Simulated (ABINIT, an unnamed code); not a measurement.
# BP (P6_3mc): one start, several treatments of the self-energy, part 2 of 2

How much does the gap of BP (P6_3mc) depend on the approximation to the self-energy?

ABINIT 10.8.3.22 (patched build); LDA and many-body steps on it, plane waves. Known limits of the many-body steps: not at the basis limit; coarse k mesh.

So far. Step 5 (G0W0, Hybertsen-Louie plasmon pole): Against G0W0 in ABINIT (3×3×2 mesh, 51 bands, screening to 114.3 eV, Godby-Needs plasmon pole), the gap moves by −0.012 eV. Step 6 (G0W0, Engel-Farid plasmon pole): Against G0W0 in ABINIT (3×3×2 mesh, 51 bands, screening to 114.3 eV, Godby-Needs plasmon pole), the gap moves by +0.017 eV.

### 7. One-shot COHSEX

This step: one-shot COHSEX on LDA, plane waves, norm-conserving pseudopotentials.

run.abi reads:

```
acell 3*1.0 Angstrom
rprim 
  3.188315636131 0.000000000018 0.000000000000
  -1.594157818081 2.761162336164 0.000000000000
  0.000000000000 0.000000000000 5.290073530000
ntypat 2
znucl 5 15
natom 4
typat 1 1 2 2
xred 
  0.666666666667 0.333333333333 0.500407340000
  0.333333333333 0.666666666667 0.000407340000
  0.666666666667 0.333333333333 0.874592660000
  0.333333333333 0.666666666667 0.374592660000
pp_dirpath "pseudos"
pseudos "B.upf, P.upf"
ecut 34
ngkpt 3 3 2
nshiftk 1
shiftk 0 0 0
kptopt 1
chksymbreak 0
istwfk *1
occopt 1
irdwfk 1
optdriver 4
nband 51
gwcalctyp 7
ecutsigx 34
symsigma 1
nkptgw 2
kptgw 
  0.0000000000 0.0000000000 0.0000000000
  0.3333333333 0.3333333333 0.0000000000
bdgw 
  7 10
  6 11
ecuteps 4.2
irdscr 1
indata_prefix "in"
outdata_prefix "out"
tmpdata_prefix "tmp"
```

On the command line:

```
$ abinit run.abi > log
```

Numbers of over 12 decimals in the logs are rounded to 6 here.

The log of the run:

```text
.Version 10.8.3.22 of ABINIT. v10.8.2 released Aug 2026.

 Symmetries : space group P6_3 m c (#186); Bravais hP (primitive hexag.)
[... echo of the input left out ...]
== DATASET  1 ==================================================================
-   mpi_nproc: 1, omp_nthreads: -1 (-1 if OMP is not activated)

--- !DatasetInfo
iteration_state: {dtset: 1, }
dimensions: {natom: 4, nkpt: 6, mband: 51, nsppol: 1, nspinor: 1, nspden: 1, mpw: 2994, }
cutoff_energies: {ecut:  34.0, pawecutdg:  -1.0, }
[...]
Band     E0 <VxcDFT>   SigX SigC(E0)      Z dSigC/dE  Sig(E)    E-E0       E
[...]
10  14.875 -12.471  -5.829  -7.465   1.000   0.000 -13.294  -0.822  14.053
       11  14.875 -12.471  -5.829  -7.465   1.000   0.000 -13.294  -0.822  14.053

== END DATASET(S) ==============================================================
================================================================================

 -outvars: echo values of variables after computation  --------
           etotal      0.0000000000E+00
            nband          51
             nkpt           6
          spgroup         186
 [... the other variables as echoed above ...]

 Calculation completed.
```

Numbers from this step:

| Item | Value |
| --- | --- |
| quasiparticle gap on the points computed | 2.319 eV |
| starting gap on the mesh | 0.9249 eV |
| k of the valence top | 0, 0, 0 |
| k of the conduction bottom | 0.3333, 0.3333, 0 |
| least direct quasiparticle gap on the computed points | 4.123 eV |

Against G0W0 in ABINIT (3×3×2 mesh, 51 bands, screening to 114.3 eV, Godby-Needs plasmon pole), the gap moves by +0.696 eV.

### 8. One-shot Hartree-Fock

This step: one-shot Hartree-Fock on LDA, plane waves, norm-conserving pseudopotentials.

run.abi, as its differences from that of step 7:

```diff
@@ -26,4 +26,4 @@
 optdriver 4
-nband 51
-gwcalctyp 7
+nband 12
+gwcalctyp 5
 ecutsigx 34
@@ -37,4 +37,4 @@
   6 11
-ecuteps 4.2
-irdscr 1
+ixc_sigma 40
+fftgw 31
 indata_prefix "in"
```

On the command line:

```
$ abinit run.abi > log
```

The log of the run:

```text
.Version 10.8.3.22 of ABINIT. v10.8.2 released Aug 2026.

 Symmetries : space group P6_3 m c (#186); Bravais hP (primitive hexag.)
[... echo of the input left out ...]
== DATASET  1 ==================================================================
-   mpi_nproc: 1, omp_nthreads: -1 (-1 if OMP is not activated)

--- !DatasetInfo
iteration_state: {dtset: 1, }
dimensions: {natom: 4, nkpt: 6, mband: 12, nsppol: 1, nspinor: 1, nspden: 1, mpw: 2994, }
cutoff_energies: {ecut:  34.0, pawecutdg:  -1.0, }
[...]
Band     E0 <VxcDFT>   SigX SigC(E0)      Z dSigC/dE  Sig(E)    E-E0       E
[...]
10  14.875 -12.471  -5.829   0.000   1.000   0.000  -5.829   6.642  21.517
       11  14.875 -12.471  -5.829   0.000   1.000   0.000  -5.829   6.642  21.517

== END DATASET(S) ==============================================================
================================================================================

 -outvars: echo values of variables after computation  --------
           etotal      0.0000000000E+00
            nband          12
             nkpt           6
          spgroup         186
 [... the other variables as echoed above ...]

 Calculation completed.
```

This step gave:

```
quasiparticle gap on the points computed              : 7.471 eV
starting gap on the mesh                              : 0.9249 eV
k of the valence top                                  : 0, 0, 0
k of the conduction bottom                            : 0.3333, 0.3333, 0
least direct quasiparticle gap on the computed points : 9.740 eV
```

Against G0W0 in ABINIT (3×3×2 mesh, 51 bands, screening to 114.3 eV, Godby-Needs plasmon pole), the gap moves by +5.848 eV.

### 9. Screening, 3×3×2 mesh, 51 bands, screening to 114.3 eV

This step: RPA screening on LDA, plane waves, norm-conserving pseudopotentials.

run.abi, as its differences from that of step 8:

```diff
@@ -25,16 +25,14 @@
 irdwfk 1
-optdriver 4
-nband 12
-gwcalctyp 5
-ecutsigx 34
-symsigma 1
-nkptgw 2
-kptgw 
-  0.0000000000 0.0000000000 0.0000000000
-  0.3333333333 0.3333333333 0.0000000000
-bdgw 
-  7 10
-  6 11
-ixc_sigma 40
-fftgw 31
+optdriver 3
+nband 51
+ecuteps 4.2
+inclvkb 2
+awtr 1
+symchi 1
+gwcalctyp 2
+nfreqre 16
+freqremax 40 eV
+nfreqim 8
+spmeth 1
+nomegasf 120
 indata_prefix "in"
```

On the command line:

```
$ abinit run.abi > log
```

The log of the run:

```text
.Version 10.8.3.22 of ABINIT. v10.8.2 released Aug 2026.

 Symmetries : space group P6_3 m c (#186); Bravais hP (primitive hexag.)
[... echo of the input left out ...]
== DATASET  1 ==================================================================
-   mpi_nproc: 1, omp_nthreads: -1 (-1 if OMP is not activated)

--- !DatasetInfo
iteration_state: {dtset: 1, }
dimensions: {natom: 4, nkpt: 6, mband: 51, nsppol: 1, nspinor: 1, nspden: 1, mpw: 2994, }
cutoff_energies: {ecut:  34.0, pawecutdg:  -1.0, }
electrons: {nelect:   1.60000000E+01, charge:   0.00000000E+00, occopt:   1.00000000E+00, tsmear:   1.00000000E-02, }

 SCREENING: Calculation of the susceptibility and dielectric matrices

 Based on a program developped by R.W. Godby, V. Olevano, G. Onida, and L. Reining.
 Incorporated in ABINIT by V. Olevano, G.-M. Rignanese, and M. Torrent.
.Using double precision arithmetic ; gwpc =  8

[... cell and pseudopotentials left out ...]
--------------------------------------------------------------------------------

 ==== K-mesh for the wavefunctions ====
 Number of points in the irreducible wedge :     6
[... list of points left out ...]
 Together with 12 symmetry operations and time-reversal symmetry
 yields    18 points in the full Brillouin Zone.

 ==== Q-mesh for the screening function ====
 Number of points in the irreducible wedge :     6
[... list of points left out ...]
 Together with 12 symmetry operations and time-reversal symmetry
 yields    18 points in the full Brillouin Zone.

 setmesh: FFT mesh size selected  =    20x   20x   36
          total number of points  =        14400

 vcoul_init : cutoff-mode = AUXILIARY_FUNCTION
 q-points for optical limit:   1
     1)      0.000010    0.000020    0.000030

- screening: taking advantage of time-reversal symmetry
- Maximum band index for partially occupied states nbvw = 8
- Remaining bands to be divided among processors   nbcw = 43
- Number of bands treated by each node ~43

 Number of electrons calculated from density =   16.0000; Expected =   16.0000
 average of density, n =  0.050911
 r_s =    1.6738
 omega_plasma =   21.7651 [eV]

 calculating chi0 at frequencies [eV] :
  1    0.000000E+00    0.000000E+00
  2    2.666667E+00    0.000000E+00
  3    5.333333E+00    0.000000E+00
[...]
23    0.000000E+00    5.543181E+01
 24    0.000000E+00    7.804859E+01

--------------------------------------------------------------------------------
  q-point number  1        q = ( 0.000000, 0.000000, 0.000000) [r.l.u.]
--------------------------------------------------------------------------------
[... chi0 elements left out ...]
  [... further frequencies ...]

 No. of calculated frequencies >  15, stop printing
 For q-point:  0.000010 0.000020 0.000030
  dielectric constant =  12.9527
  dielectric constant without local fields =  14.3210

  Average fulfillment of the sum rule on Im[epsilon] for q-point    1 :     65.77  [%]
[... wings left out ...]
  q-point number  2        q = ( 0.333333, 0.000000, 0.000000) [r.l.u.]
--------------------------------------------------------------------------------
[... chi0 elements left out ...]
  [... further frequencies ...]

 No. of calculated frequencies >  15, stop printing
  Average fulfillment of the sum rule on Im[epsilon] for q-point    2 :     73.97  [%]

 [... 4 further q-points ...]
```

Numbers from this step:

* ε∞ with local fields, on this mesh, along the program's q direction: 12.95
* the same without local fields: 14.32
* plasma frequency: 21.77 eV
* plane waves in the screening matrix: 135

### 10. G0W0, contour deformation

This step: G0W0 on LDA, plane waves, norm-conserving pseudopotentials.

run.abi, as its differences from that of step 9:

```diff
@@ -25,14 +25,16 @@
 irdwfk 1
-optdriver 3
+optdriver 4
 nband 51
+gwcalctyp 2
+ecutsigx 34
+symsigma 1
+nkptgw 2
+kptgw 
+  0.0000000000 0.0000000000 0.0000000000
+  0.3333333333 0.3333333333 0.0000000000
+bdgw 
+  7 10
+  6 11
 ecuteps 4.2
-inclvkb 2
-awtr 1
-symchi 1
-gwcalctyp 2
-nfreqre 16
-freqremax 40 eV
-nfreqim 8
-spmeth 1
-nomegasf 120
+irdscr 1
 indata_prefix "in"
```

On the command line:

```
$ abinit run.abi > log
```

The log of the run:

```text
.Version 10.8.3.22 of ABINIT. v10.8.2 released Aug 2026.

 Symmetries : space group P6_3 m c (#186); Bravais hP (primitive hexag.)
[... echo of the input left out ...]
== DATASET  1 ==================================================================
-   mpi_nproc: 1, omp_nthreads: -1 (-1 if OMP is not activated)

--- !DatasetInfo
iteration_state: {dtset: 1, }
dimensions: {natom: 4, nkpt: 6, mband: 51, nsppol: 1, nspinor: 1, nspden: 1, mpw: 2994, }
cutoff_energies: {ecut:  34.0, pawecutdg:  -1.0, }
[...]
Band     E0 <VxcDFT>   SigX SigC(E0)      Z dSigC/dE  Sig(E)    E-E0       E
[...]
11  14.875 -12.471  -5.829  -5.309   0.769  -0.301 -11.446   1.025  15.900
       11   0.000   0.000   0.000  -0.085   0.000   0.000  -0.066  -0.066  -0.066

== END DATASET(S) ==============================================================
================================================================================

 -outvars: echo values of variables after computation  --------
           etotal      0.0000000000E+00
            nband          51
             nkpt           6
          spgroup         186
 [... the other variables as echoed above ...]

 Calculation completed.
```

Numbers from this step:

| Item | Value |
| --- | --- |
| G0W0 gap on the points computed | 1.642 eV |
| starting gap on the mesh | 0.9249 eV |
| k of the valence top | 0, 0, 0 |
| k of the conduction bottom | 0.3333, 0.3333, 0 |
| least direct G0W0 gap on the computed points | 3.552 eV |

Against G0W0 in ABINIT (3×3×2 mesh, 51 bands, screening to 114.3 eV, Godby-Needs plasmon pole), the gap moves by +0.019 eV.

### 11. The runs together

```tsv
run	mesh	bands	screening cutoff (eV)	DFT gap (eV)	gap on the mesh (eV)	direct (eV)	ε∞ used
G0W0, Godby-Needs plasmon pole	3×3×2	51	114.3	0.925	1.623	3.547	12.92
G0W0, Hybertsen-Louie plasmon pole	3×3×2	51	114.3	0.925	1.611	3.574	12.92
G0W0, Engel-Farid plasmon pole	3×3×2	51	114.3	0.925	1.640	3.590	12.92
one-shot COHSEX	3×3×2	51	114.3	0.925	2.319	4.123	12.92
one-shot Hartree-Fock	3×3×2	-	-	0.925	7.471	9.740	-
G0W0, contour deformation	3×3×2	51	114.3	0.925	1.642	3.552	12.95
```

### 12. Summary of results

| Quantity | Value |
| --- | --- |
| G0W0, Godby-Needs plasmon pole | 1.623 eV |
| G0W0, Hybertsen-Louie plasmon pole | 1.611 eV |
| G0W0, Engel-Farid plasmon pole | 1.640 eV |
| one-shot COHSEX | 2.319 eV |
| one-shot Hartree-Fock | 7.471 eV |
| G0W0, contour deformation | 1.642 eV |
| known limits | not at the basis limit; coarse k mesh |

In words: G0W0, Hybertsen-Louie plasmon pole: −0.012 eV against G0W0, Godby-Needs plasmon pole. G0W0, Engel-Farid plasmon pole: +0.017 eV against G0W0, Godby-Needs plasmon pole. One-shot COHSEX: +0.696 eV against G0W0, Godby-Needs plasmon pole. One-shot Hartree-Fock: +5.848 eV against G0W0, Godby-Needs plasmon pole. G0W0, contour deformation: +0.019 eV against G0W0, Godby-Needs plasmon pole. Bare exchange alone opens the gap to 7.47 eV; against G0W0, correlation takes back 5.85 eV. Static COHSEX lies above G0W0: it lacks the factor Z and overstates the Coulomb hole of the filled states. Bands and cutoff are finite, so the gap is not at the basis limit. The miss can reach some tenths of an eV and take either sign; the mesh is an error of its own. In the G0W0 runs levels were corrected at 2 k points alone, so a gap called «on the mesh» is the least over those, and an edge elsewhere would be missed. The 3×3×2 mesh is coarse for this cell, which bears on the long-range parts of exchange and screening.

[Paths, hosts, dates, memory and timing lines, banners, echoed tables and standing remarks are left out of the program output.]

[Logs are printed without paths, hosts, clocks, repeated set-up lines and the standing remarks that a program may print on its own settings, such as how far it seeks lower states.]

[Runs of the session that timed out or met a known fault of the program may be left out.]

[Hosts, paths, dates, database ids (printed as entryN), source tags and the programs' standing remarks are cut or masked in the printed files.]

[G0W0 gaps are taken among the corrected bands and points alone; a level outside them can change the order at an edge.]

[Where the unnamed code stands beside ABINIT at settings called matched, ABINIT's density can come from a denser mesh and the files from another edition; pairs whose starting gaps differed by over 0.03 eV were left out, so agreement reads better than it is.]
